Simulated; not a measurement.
**CdS (Hawleyite): optical spectrum from first principles**

What colour and refractive index does CdS (Hawleyite) have at this level of theory?

Calculated with an electronic-structure code; DFT, PBE, plane-wave PAW, default files, scalar-relativistic, independent-particle optical response without local fields.

## 1. The starting structure

The structure is cubic, space group F-43m (No. 216). Conventional cell: a = 5.833 Å, b = 5.833 Å, c = 5.833 Å, α = 90.00°, β = 90.00°, γ = 90.00°. Cd has 4 S at 2.53 Å nearest. Nearest to S lie 4 Cd at 2.53 Å. Farther neighbours and most contacts between anions are not listed.

As a file:

```cif
data_structure
_symmetry_space_group_name_H-M 'P 1'
_symmetry_Int_Tables_number 1
_cell_length_a 4.1246
_cell_length_b 4.1246
_cell_length_c 4.1246
_cell_angle_alpha 60.000
_cell_angle_beta 60.000
_cell_angle_gamma 60.000
_cell_volume 49.62
loop_
_atom_site_label
_atom_site_type_symbol
_atom_site_fract_x
_atom_site_fract_y
_atom_site_fract_z
_atom_site_occupancy
Cd1 Cd 0.00000 0.00000 0.00000 1
S2 S 0.75000 0.75000 0.75000 1
```

## 2. Ground state and bands

First the ground state: is it a metal or has it a gap?

This step: DFT, PBE, plane-wave PAW, default files, scalar-relativistic, ground state.

input.yaml reads:

```yaml
crystal:
  lattice:
    - [0.0, 2.9165, 2.9165]
    - [2.9165, 0.0, 2.9165]
    - [2.9165, 2.9165, 0.0]
  atoms:
    - { symbol: Cd, position: [0.0, 0.0, 0.0] }
    - { symbol: S, position: [0.75, 0.75, 0.75] }
kpoints:
  mp_grid: { grid: [7, 7, 7] }
  band_path:
    path:
      - [[0.0, 0.0, 0.0], [0.5, 0.0, 0.5], [0.5, 0.25, 0.75], [0.375, 0.375, 0.75], [0.0, 0.0, 0.0], [0.5, 0.5, 0.5], [0.625, 0.25, 0.625], [0.5, 0.25, 0.75], [0.5, 0.5, 0.5], [0.375, 0.375, 0.75]]
      - [[0.625, 0.25, 0.625], [0.5, 0.0, 0.5]]
    npoints: 6
scf:
  occupations: { method: fermi_dirac, width: 0.05 }
  n_extra_bands: 6
hamiltonian:
  xc: pbe
  pseudopotentials: { kind: paw }
output:
  forces: true
  stress: true
  populations: true
  write_bands: true
  write_density: true
  write_potential: true
  elf: true
  volumetric_format: npy
```

Launch:

```sh
$ dft run input.yaml --threads 4 --pin off --max-ram 8192MiB --backend cpu --events-out ev --progress --plain --runs-dir out
```

Numbers of over 12 decimals in the logs are rounded to 6 here.

Output:

```text
scf.n_extra_bands = 6 over 13 filled bands (N_el = 26.0): the run solves 19 bands
Engine: dft, aarch64-unknown-linux-gnu
Pseudopotentials: kind: paw
Pseudopotential: Cd, paw, valence charge 20, recommended cutoff 420 eV (normal), Cd.paw
Pseudopotential: S, paw, valence charge 6, recommended cutoff 420 eV (normal), S.paw
Functional definition: PBE
  parameter kappa = 0.804
  parameter beta = 0.066725
  exchange = pbe_x(kappa = kappa, mu = beta*pi^2/3)
  correlation = pbe_c(beta = beta)
Crystal: 2 atoms, lattice volume = 49.615 Å³
Basis set: ecut = 420 eV, 941 PW (Γ), exchange–correlation on 60×60×60 points (8 copies of the dense FFT grid, shifted against one another)
Bands: 19, of which v1, the nominal top of the filled ones, is band 13 counted from 1 (12 counted from 0)
Symmetry: 24 space group operations
Space group: F-43m (ITA 216), of the structure as read, at distance tolerance 3.7e-5 Å
k-points: 20 of 343 (time reversal used)
Non-local potential: Cd, projectors of the file, l = 0: 3, l = 1: 2, l = 2: 2, l = 3: 1
Non-local potential: S, projectors of the file, l = 0: 2, l = 1: 2, l = 2: 2
PAW form: soft (Blöchl's): semilocal exchange-correlation on the pseudo side does not see the compensation charge
PAW one-centre angular grid: Cd, 590 points (default); XC on 64 Gauss nodes
PAW one-centre angular grid: S, 110 points (default); XC on 64 Gauss nodes
Initial density: superposition of atomic densities (neutral atoms: chi_scale 0, normalization atom), corrected by the library's trained network
Initial wavefunctions: pseudopotential atomic-orbital guess
Functional: x = pbe(κ = 0.804, μ = 0.219515), c = pbe(β = 0.066725)
SCF iter   1: F=—  HF=-9157.806533 eV  |F-HF|=—  |Δ(HF+E_count)|=         —  Δρ=5.94e-4  dr2=2.08e-4  ethr=1.77e-3  ⟨swp⟩=5.3  Hψ=1830  notcnv=0
preconditioner: auto → none  [insulator: Δε(μ)=1.140 eV  Ē_g=13.978 eV  σ=0.050 eV  W_gap=1.00  n_scr=14 (ndim 8)  ℏωp=22.4 eV  f_vac=0.128  D(μ)=0.00/eV (n_scr^D=0)  ε∞_Penn≈3.6]
SCF iter   2: F=—  HF=-9157.807261 eV  |F-HF|=—  |Δ(HF+E_count)|=   7.28e-4  Δρ=3.42e-4  dr2=3.46e-5  ethr=8.00e-7  ⟨swp⟩=2.5  Hψ=818  notcnv=0  defer=8
SCF iter   3: F=—  HF=-9157.807276 eV  |F-HF|=—  |Δ(HF+E_count)|=   1.47e-5  Δρ=1.18e-4  dr2=3.06e-6  ethr=1.33e-7  ⟨swp⟩=2.0  Hψ=519  notcnv=0  defer=8
SCF iter   4: F=—  HF=-9157.807297 eV  |F-HF|=—  |Δ(HF+E_count)|=   2.09e-5  Δρ=3.10e-5  dr2=2.37e-7  ethr=1.18e-8  ⟨swp⟩=2.0  Hψ=530  notcnv=0  defer=8
iter 5 did not close the SCF: its close was put off for the readings that it lacked (scf_convergence_deferred on its scf_iter line)
SCF iter   5: F=-9157.807298 eV  HF=-9157.807298 eV  |F-HF|=5.34e-8  |Δ(HF+E_count)|=   1.58e-6  Δρ=8.14e-6  dr2=4.71e-8  ethr=9.11e-10  ⟨swp⟩=2.0  Hψ=530  notcnv=0  defer=8
SCF iter   6: F=-9157.807298 eV  HF=-9157.807298 eV  |F-HF|=2.97e-9  |Δ(HF+E_count)|=   7.38e-8  Δρ=3.25e-6  dr2=3.55e-9  ethr=1.81e-10  ⟨swp⟩=8.6  Hψ=2297  notcnv=0
SCF 1 converged in 6 iterations: F = -9157.807298 eV  dr2 = 3.55e-9
  greatest PAW one-centre occupation: 1.000 electrons in one spin orbital (limit 2), on the Cd atom at site 0 (counted from 0), in its partial waves of l = 0
NSCF: frozen V_eff on 62 k-points
SCF converged after 6 iterations
Free energy (F): -9157.807298 eV
Harris-Foulkes:  -9157.807298 eV  (|F-HF|=2.97e-9)
Internal energy: -9157.807298 eV  (E = F + TS)
E sigma→0 (E₀):  -9157.807298 eV
Entropy (-TS):   -0.000000 eV (-0.000 meV/atom)
Fermi energy:    7.516722 eV
--- Per-component energies (eV) ---
  E_band       = -506.644149
  E_kinetic    = 612.025554
  E_local      = -4012.154105  (includes V_loc(G=0)·N_el)
  E_nonlocal   = 62.143644
  E_hartree    = 1842.907987
  E_xc         = -273.990325
  E_vxc        = -309.243683  (∫ρ·V_xc dr)
  E_paw        = -4683.758770  (= ΣΔE_a)
  E_vpaw       = -545.230023  (= ΣTr[D̂ρ^β])
  E_aug_tail   = 0.000016  (compensation charges beyond the density's cutoff)
  E_ewald      = -2704.981299
  E_smearing   = -0.000000  (= −TS)
  E_closure    = 0.000000  (closes the sum)
  Σ components = -9157.807298   (vs F -9157.807298, Δ=0.00e0)
--- Forces (eV/Å), atoms counted from 1 ---
  atom   1  Cd    -0.00000000     0.00000000     0.00000000
  atom   2  S      0.00000000    -0.00000000     0.00000000
  max |Σ_I F_I| component: 9.25e-17 eV/Å
--- Stress (GPa, compression-positive) ---
        2.849619       0.000000      -0.000000
        0.000000       2.849619       0.000000
       -0.000000       0.000000       2.849619
  P = ⅓ Tr σ = 2.8496 GPa (28.496 kbar)
--- Band table (eV; the first three rows and the last of 20) ---
  k-point 0: bands = [... 9 lower, -0.3308, 6.9106, 6.9106, 6.9106, 8.0558, 13.4361, 13.4361, 13.4361, ... 2 higher]
  k-point 1: bands = [... 9 lower, -0.3318, 5.6837, 6.7552, 6.7552, 9.0364, 13.1356, 13.6836, 13.6836, ... 2 higher]
  k-point 2: bands = [... 9 lower, -0.3220, 4.0162, 6.4328, 6.4328, 9.8045, 13.3372, 13.9740, 13.9740, ... 2 higher]
  k-point 19: bands = [... 9 lower, 0.2726, 3.0051, 4.4386, 5.1369, 11.8553, 12.4914, 14.2905, 15.3722, ... 2 higher]
--- Löwdin populations: 2 sites ---
  site symbol       q [e]
     0     Cd     18.7272
     1      S      7.0785
  spilling = 0.007470 (of n_electrons = 26.000000)
```

The job ended after 1.5 s (4 threads of Arm Neoverse V2, shared host; peak memory 0.32 GiB).

This step gave:

| Property | Result |
| --- | --- |
| free energy | -9157.8073 eV |
| Fermi energy | 7.517 eV |
| gap by band count | 1.145 eV |
| electrons | 26 |
| symmetry operations | 24 |
| pressure | 2.850 GPa |
| volume | 49.62 Å³ |
| gap on the path | 1.145 eV |
| least direct gap on the path | 1.145 eV |

There is a gap, 1.15 eV on the path, so no carriers' term is needed. The cell is left with a pressure of 2.8 GPa, as it stands unrelaxed at this level.

Electronic bands along the path, in eV, zero at the Fermi level; v1 is the highest filled band, c1 the lowest empty one:

| point | v4 | v3 | v2 | v1 | c1 | c2 | c3 | c4 |
| --- | --- | --- | --- | --- | --- | --- | --- | --- |
| Γ | -7.85 | -0.61 | -0.61 | -0.61 | 0.54 | 5.92 | 5.92 | 5.92 |
| halfway | -7.80 | -2.92 | -1.62 | -1.62 | 2.99 | 4.21 | 7.50 | 7.50 |
| X | -7.40 | -4.55 | -2.48 | -2.48 | 2.95 | 3.75 | 8.59 | 10.16 |
| halfway | -7.31 | -4.53 | -2.68 | -2.64 | 3.65 | 4.22 | 8.05 | 8.33 |
| W | -7.22 | -4.50 | -2.87 | -2.79 | 4.82 | 4.82 | 6.62 | 7.42 |
| halfway | -7.25 | -4.52 | -3.05 | -2.41 | 4.13 | 4.85 | 7.18 | 7.84 |
| K | -7.27 | -4.54 | -3.13 | -2.13 | 3.63 | 4.84 | 7.87 | 8.40 |
| halfway | -7.79 | -3.36 | -1.97 | -1.03 | 3.00 | 5.49 | 6.14 | 6.66 |
| Γ | -7.85 | -0.61 | -0.61 | -0.61 | 0.54 | 5.92 | 5.92 | 5.92 |
| halfway | -7.84 | -3.10 | -1.00 | -1.00 | 2.17 | 5.67 | 6.42 | 6.42 |
| L | -7.47 | -5.00 | -1.36 | -1.36 | 2.41 | 6.39 | 6.39 | 6.85 |
| halfway | -7.38 | -4.78 | -2.37 | -1.66 | 3.46 | 5.34 | 7.09 | 7.10 |
| U | -7.27 | -4.54 | -3.13 | -2.13 | 3.63 | 4.84 | 7.87 | 8.40 |
| halfway | -7.25 | -4.52 | -3.05 | -2.41 | 4.13 | 4.85 | 7.18 | 7.84 |
| W | -7.22 | -4.50 | -2.87 | -2.79 | 4.82 | 4.82 | 6.62 | 7.42 |
| halfway | -7.35 | -4.71 | -2.54 | -1.82 | 3.77 | 5.20 | 6.60 | 7.74 |
| L | -7.47 | -5.00 | -1.36 | -1.36 | 2.41 | 6.39 | 6.39 | 6.85 |
| halfway | -7.38 | -4.78 | -2.37 | -1.66 | 3.46 | 5.34 | 7.09 | 7.10 |
| K | -7.27 | -4.54 | -3.13 | -2.13 | 3.63 | 4.84 | 7.87 | 8.40 |
| jump to U | -7.27 | -4.54 | -3.13 | -2.13 | 3.63 | 4.84 | 7.87 | 8.40 |
| halfway | -7.35 | -4.54 | -2.75 | -2.39 | 3.24 | 4.05 | 8.32 | 9.40 |
| X | -7.40 | -4.55 | -2.48 | -2.48 | 2.95 | 3.75 | 8.59 | 10.16 |

Electrostatic potential energy in the ac plane of a cell with a along [110], b along [-110] and c along [001] of the cube at fractional y = 0.000, with atoms of Cd and S within 0.2 Å of it. With pseudopotentials it is smooth inside the atoms' cores, unlike the true potential.

Ten even steps from '0' (-27 eV) to '9' (12 eV), each cell a mean:
```
02489999742013689998631
23689999863235799999743
67899999987667899999876
89999999999889999999998
99999999999999999999999
99999999999999999999999
99999999999999999999999
99999999999999999999999
99999899999999999899999
99997557999999986468999
99972002799999850005899
99950110699999820202899
88860000688888830003888
45774114775446862126864
12588778852123787778732
01479999741002689998620
```

Valence density in the ac plane of a cell with a along [110], b along [-110] and c along [001] of the cube at fractional y = 0.000, with atoms of Cd and S within 0.2 Å of it. It is the smooth field of the valence electrons, not physical close to the nuclei.

Values in e/Å³, 9 rows by 16 columns, each cell a mean:
```
11  2  0  0  0  0  1  8 11  2  0  0  0  0  1  8
 1  0  0  0  0  0  0  0  1  0  0  0  0  0  0  0
 0  0  0  0  0  0  0  0  0  0  0  0  0  0  0  0
 0  0  0  0  0  0  0  0  0  0  0  0  0  0  0  0
 0  0  0  0  0  0  0  0  0  0  0  0  0  0  0  0
 0  0  0  1  1  0  0  0  0  0  0  1  1  0  0  0
 0  0  1  1  1  1  0  0  0  0  1  1  1  1  0  0
 2  1  1  1  1  1  0  1  2  1  1  1  1  1  0  1
16  3  0  0  0  0  1 12 16  3  0  0  0  0  1 12
```

## 3. Spectrum

With the density converged, the vertical transitions are summed over the zone.

This step: DFT, PBE, plane-wave PAW, default files, scalar-relativistic, independent-particle optical response without local fields.

input.yaml, the sections that differ from step 2:

```yaml
kpoints:
  mp_grid: { grid: [7, 7, 7] }
scf:
  occupations: { method: fixed }
output:
  optics:
    e_range: [0, 22]
    de: 0.05
    sigma: 0.1
    nscf_kmesh: { grid: [10, 10, 10] }
    bands: { spectra_wanted_up_to: 22 }
# crystal, hamiltonian: as in step 2
```

Output:

```text
[...]
Crystal: 2 atoms, lattice volume = 49.615 Å³
Basis set: ecut = 420 eV, 941 PW (Γ)
Bands: 17, of which v1, the nominal top of the filled ones, is band 13 counted from 1 (12 counted from 0)
Symmetry: 24 space group operations
[...]
k-points: 20 of 343 (time reversal used)
[...]
SCF iter   1: F=—  HF=-9157.806596 eV  |F-HF|=—  |Δ(HF+E_count)|=         —  Δρ=5.83e-4  dr2=2.03e-4  ethr=1.77e-3  ⟨swp⟩=4.8  Hψ=1460  notcnv=0  defer=37
[...]
SCF iter   8: F=-9157.807305 eV  HF=-9157.807305 eV  |F-HF|=7.28e-12  |Δ(HF+E_count)|=  1.46e-10  Δρ=3.01e-8  dr2=3.32e-13  ethr=1.00e-12  ⟨swp⟩=5.2  Hψ=1155  notcnv=0
SCF 1 converged in 8 iterations: F = -9157.807305 eV  dr2 = 3.32e-13
[...]
NSCF: frozen V_eff on 47 k-points
[...]
output.optics: what the bands over the 41 summed would add to eps1, eps2 and the energy-loss function is held between a lower and an upper bound (6 Lanczos steps). eps1, eps2 and their loss function (loss_summed_bands) are given on every row as the summed bands alone make them. Along an axis, on a row where the two bounds hold the loss function to about 1 % of the greater of itself and 0.5 % of |1/eps|, its cell (loss_completed) is given, with the completed eps1 and eps2 that it is formed of (a cell that is left empty reads nan in the table and null in the record). The two bounds hold it so along every axis on all 441 rows up to 22.000 eV. [rest of the remark cut]
SCF converged after 8 iterations
Free energy (F): -9157.807305 eV
[...]
Internal energy: -9157.807305 eV  (E = F + TS)
E sigma→0 (E₀):  -9157.807305 eV
Fermi energy:    6.910637 eV
[...]
--- Band table (eV; the first three rows and the last of 20) ---
  k-point 0: bands = [... 9 lower, -0.3308, 6.9106, 6.9106, 6.9106, 8.0558, 13.4361, 13.4361, 13.4361]
  k-point 1: bands = [... 9 lower, -0.3318, 5.6837, 6.7552, 6.7552, 9.0364, 13.1356, 13.6836, 13.6836]
  k-point 2: bands = [... 9 lower, -0.3220, 4.0162, 6.4328, 6.4328, 9.8045, 13.3372, 13.9740, 13.9740]
  k-point 19: bands = [... 9 lower, 0.2726, 3.0051, 4.4386, 5.1369, 11.8553, 12.4914, 14.2904, 15.3722]
```

Run time: 7.5 s. Hardware: 4 threads; peak memory 0.69 GiB; 28 s of CPU time.

Read-outs, printed or worked out from the files:

```
electronic dielectric constant ε∞, mean over x, y and z (by symmetry where fewer were run)                                                          : 6.508
absorption onset, first axis (α over 10⁴ cm⁻¹, or the direct gap if that lies higher)                                                               : 1.186 eV
main peak of Im epsilon, first axis                                                                                                                 : 5.722 eV
centre of weight of the strongest loss peak in the window                                                                                           : 15.87 eV
photocurrent from vertical transitions in a film 500 nm thick on a perfect mirror (two passes), AM1.5G, no front reflection, all carriers collected : 40.07 mA/cm²
least direct gap on the mesh                                                                                                                        : 1.145 eV
bands summed                                                                                                                                        : 41
spectra valid up to                                                                                                                                 : 34.26 eV
program's estimate of the k-sum error in Im epsilon                                                                                                 : 0.09 %
electrons in the f-sum                                                                                                                              : 14.24
```

The Im ε, any direction has structure finer than the step of the table below, so its rows give means over 0.5 eV, whole bins alone (the curve runs from 0 to 22 eV). Peaks (eV: height): 3.85: 5.76, 5.70: 10.3, 7.00: 9.06, 7.65: 8.52.

Table of Im ε, any direction by photon energy; means over each step:

| photon energy (eV) | Im ε, any direction |
| --- | --- |
| 0.5 | 0 |
| 1.0 | 0.136 |
| 1.5 | 1.19 |
| 2.0 | 1.57 |
| 2.5 | 1.83 |
| 3.0 | 2.25 |
| 3.5 | 3.47 |
| 4.0 | 5.39 |
| 4.5 | 4.54 |
| 5.0 | 4.34 |
| 5.5 | 7.66 |
| 6.0 | 8.77 |
| 6.5 | 6.82 |
| 7.0 | 7.60 |
| 7.5 | 7.69 |
| 8.0 | 6.43 |
| 8.5 | 3.67 |
| 9.0 | 2.52 |
| 9.5 | 1.99 |
| 10.0 | 1.60 |
| 10.5 | 1.67 |
| 11.0 | 1.66 |
| 11.5 | 1.76 |
| 12.0 | 1.21 |
| 12.5 | 1.19 |
| 13.0 | 0.906 |
| 13.5 | 0.795 |
| 14.0 | 1.02 |
| 14.5 | 1.10 |
| 15.0 | 0.710 |
| 15.5 | 0.621 |
| 16.0 | 0.639 |
| 16.5 | 0.531 |
| 17.0 | 0.514 |
| 17.5 | 0.562 |
| 18.0 | 0.382 |
| 18.5 | 0.320 |
| 19.0 | 0.464 |
| 19.5 | 0.652 |
| 20.0 | 0.597 |
| 20.5 | 0.484 |
| 21.0 | 0.403 |
| 21.5 | 0.320 |

The Re ε, any direction by photon energy:

| photon energy (eV) | Re ε, any direction |
| --- | --- |
| 0 | 6.51 |
| 1 | 7.14 |
| 2 | 7.06 |
| 3 | 7.44 |
| 4 | 6.17 |
| 5 | 6.23 |
| 6 | 2.94 |
| 7 | 1.64 |
| 8 | -2.94 |
| 9 | -1.92 |
| 10 | -0.670 |
| 11 | -0.230 |
| 12 | -0.480 |
| 13 | -0.168 |
| 14 | 0.391 |
| 15 | -0.0269 |
| 16 | 0.263 |
| 17 | 0.471 |
| 18 | 0.392 |
| 19 | 0.768 |
| 20 | 0.495 |
| 21 | 0.500 |
| 22 | 0.688 |

Values under 1 per cm are given as 1. The absorption coefficient, any direction by photon energy:

| photon energy (eV) | absorption coefficient, any direction (1/cm) |
| --- | --- |
| 0.00 | 1 |
| 1.00 | 146 |
| 2.00 | 59528 |
| 3.00 | 1.2e5 |
| 4.00 | 4.1e5 |
| 5.00 | 4.1e5 |
| 6.00 | 1.1e6 |
| 7.00 | 1.4e6 |
| 8.00 | 1.8e6 |
| 9.00 | 1.5e6 |
| 10.00 | 1.1e6 |
| 11.00 | 1.1e6 |
| 12.00 | 1.1e6 |
| 13.00 | 9.6e5 |
| 14.00 | 8.3e5 |
| 15.00 | 9.0e5 |
| 16.00 | 7.7e5 |
| 17.00 | 5.8e5 |
| 18.00 | 5.1e5 |
| 19.00 | 4.7e5 |
| 20.00 | 7.9e5 |
| 21.00 | 5.6e5 |
| 22.00 | 4.6e5 |

The refractive index n and extinction k by photon energy:

| photon energy (eV) | n | k |
| --- | --- | --- |
| 0.0 | 2.55 | 0 |
| 0.5 | 2.57 | 0 |
| 1.0 | 2.67 | 0.00144 |
| 1.5 | 2.72 | 0.227 |
| 2.0 | 2.67 | 0.294 |
| 2.5 | 2.69 | 0.340 |
| 3.0 | 2.76 | 0.404 |
| 3.5 | 2.92 | 0.557 |
| 4.0 | 2.68 | 1.02 |
| 4.5 | 2.51 | 0.899 |
| 5.0 | 2.62 | 0.814 |
| 5.5 | 3.11 | 1.25 |
| 6.0 | 2.45 | 1.75 |
| 6.5 | 1.96 | 1.71 |
| 7.0 | 2.33 | 1.94 |
| 7.5 | 2.04 | 1.85 |
| 8.0 | 1.43 | 2.23 |
| 8.5 | 0.926 | 1.93 |
| 9.0 | 0.783 | 1.59 |
| 9.5 | 0.720 | 1.41 |
| 10.0 | 0.711 | 1.08 |
| 10.5 | 0.770 | 1.06 |
| 11.0 | 0.845 | 0.972 |
| 11.5 | 0.835 | 1.11 |
| 12.0 | 0.626 | 0.934 |
| 12.5 | 0.661 | 0.904 |
| 13.0 | 0.604 | 0.730 |
| 13.5 | 0.624 | 0.623 |
| 14.0 | 0.854 | 0.582 |
| 14.5 | 0.689 | 0.785 |
| 15.0 | 0.570 | 0.593 |
| 15.5 | 0.635 | 0.494 |
| 16.0 | 0.698 | 0.473 |
| 16.5 | 0.608 | 0.417 |
| 17.0 | 0.764 | 0.336 |
| 17.5 | 0.712 | 0.397 |
| 18.0 | 0.686 | 0.280 |
| 18.5 | 0.807 | 0.191 |
| 19.0 | 0.910 | 0.246 |
| 19.5 | 0.895 | 0.373 |
| 20.0 | 0.803 | 0.388 |
| 20.5 | 0.804 | 0.284 |
| 21.0 | 0.754 | 0.262 |
| 21.5 | 0.785 | 0.200 |
| 22.0 | 0.855 | 0.207 |

The reflectivity at normal incidence, any direction has structure finer than the step of the table below, so its rows give means over 0.5 eV, whole bins alone (the curve runs from 0 to 22 eV). Peaks (eV: height): 5.75: 37.0, 8.35: 50.8, 11.80: 31.6, 14.70: 21.1.

Table of reflectivity at normal incidence, any direction by photon energy; means over each step:

| photon energy (eV) | reflectivity at normal incidence, any direction (%) |
| --- | --- |
| 0.5 | 19.4 |
| 1.0 | 20.9 |
| 1.5 | 21.7 |
| 2.0 | 21.3 |
| 2.5 | 21.6 |
| 3.0 | 22.8 |
| 3.5 | 25.7 |
| 4.0 | 26.6 |
| 4.5 | 23.7 |
| 5.0 | 24.2 |
| 5.5 | 32.3 |
| 6.0 | 35.0 |
| 6.5 | 31.9 |
| 7.0 | 34.0 |
| 7.5 | 37.4 |
| 8.0 | 47.3 |
| 8.5 | 49.9 |
| 9.0 | 45.1 |
| 9.5 | 41.5 |
| 10.0 | 31.7 |
| 10.5 | 26.9 |
| 11.0 | 22.8 |
| 11.5 | 27.1 |
| 12.0 | 28.0 |
| 12.5 | 24.7 |
| 13.0 | 22.4 |
| 13.5 | 16.4 |
| 14.0 | 10.3 |
| 14.5 | 19.7 |
| 15.0 | 18.6 |
| 15.5 | 13.0 |
| 16.0 | 10.2 |
| 16.5 | 10.7 |
| 17.0 | 5.91 |
| 17.5 | 7.64 |
| 18.0 | 6.21 |
| 18.5 | 2.51 |
| 19.0 | 2.00 |
| 19.5 | 3.96 |
| 20.0 | 5.24 |
| 20.5 | 4.32 |
| 21.0 | 4.12 |
| 21.5 | 2.63 |

At chosen wavelengths:

| wavelength (nm) | n | k | R (%) | 1/α |
| --- | --- | --- | --- | --- |
| 1064 | 2.76 | 0.067 | 21.9 | 1.3 µm |
| 633 | 2.68 | 0.289 | 21.3 | 174 nm |
| 532 | 2.68 | 0.324 | 21.4 | 131 nm |
| 450 | 2.71 | 0.368 | 22.1 | 97 nm |
| 365 | 2.87 | 0.508 | 24.7 | 57 nm |
| 308 | 2.67 | 1.013 | 26.3 | 24 nm |
| 193 | 2.05 | 1.788 | 34.4 | 8.6 nm |

Rows near the edge hang on the gap, which this functional as a rule makes too small, and phonon-assisted absorption is left out.

A polished face would reflect 21 % of daylight and look grey (CIE x = 0.310, y = 0.325 under D65).

The f-sum over the summed bands holds 14.2 of the cell's 26 electrons outside the frozen cores, 10 of which lie in bands more than 12 eV below the Fermi level, whose transitions come at higher energies. Up to 22 eV the strength has a mean oscillator energy of 6.7 eV, close to the main peak.

(Part 1 of 2 ends here.)

[Logs are printed without paths, hosts, clocks, repeated set-up lines and the standing remarks that a program may print on its own settings, such as how far it seeks lower states.]

[Hosts, paths, dates, database ids (printed as entryN), source tags and the programs' standing remarks are cut or masked in the printed files.]
